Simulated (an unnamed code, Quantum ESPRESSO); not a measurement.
Consider CsCaBr3, space group Pm-3m.

It takes space group Pm-3m (No. 221, cubic). Conventional cell: a = 5.525 Å, b = 5.525 Å, c = 5.525 Å, α = 90.00°, β = 90.00°, γ = 90.00°. Cs has 12 Br at 3.91 Å nearest. Nearest to Ca lie 6 Br at 2.76 Å. Br has 2 Ca at 2.76 Å and 4 Cs at 3.91 Å nearest. Farther neighbours and most contacts between anions are not listed.

```
Cs Ca Br
1.0
     5.52502    0.00000    0.00000
     0.00000    5.52502    0.00000
     0.00000    0.00000    5.52502
Cs Ca Br
1 1 3
Direct
  0.00000 0.00000 0.00000
  0.50000 0.50000 0.50000
  0.50000 0.00000 0.50000
  0.00000 0.50000 0.50000
  0.50000 0.50000 0.00000
```

Method: DFT LDA, scalar-relativistic, plane waves, PAW (unnamed code). Settings: cutoff 420 eV, 4×4×4 k-mesh, fixed occupations.

Predict the static dielectric tensor (ions relaxed, fixed cell).

Cubic symmetry reduces a second-rank tensor to one number. Polar modes add to the electronic screening, so the static value lies above ε∞ (3.31 on average), here by 9.46. The static dielectric tensor (ions relaxed, fixed cell) is isotropic, 12.77.

Static dielectric tensor (ions relaxed, fixed cell):

```
12.77  0.00  0.00
 0.00 12.77  0.00
 0.00  0.00 12.77
```

The run (unnamed code, DFPT phonons, LDA, CsCaBr3, 5 atoms, k-mesh 4×4×4, cutoff 420 eV) took 35 s on 4 threads of Arm Neoverse V1, shared host.

[Host names and launcher messages were left out of these logs when they were recorded.]

[Logs are printed without paths, hosts, clocks, repeated set-up lines and the standing remarks that a program may print on its own settings, such as how far it seeks lower states.]

[Hosts, paths, dates, database ids (printed as entryN), source tags and the programs' standing remarks are cut or masked in the printed files.]

[This study's Quantum ESPRESSO runs used version 7.5.]
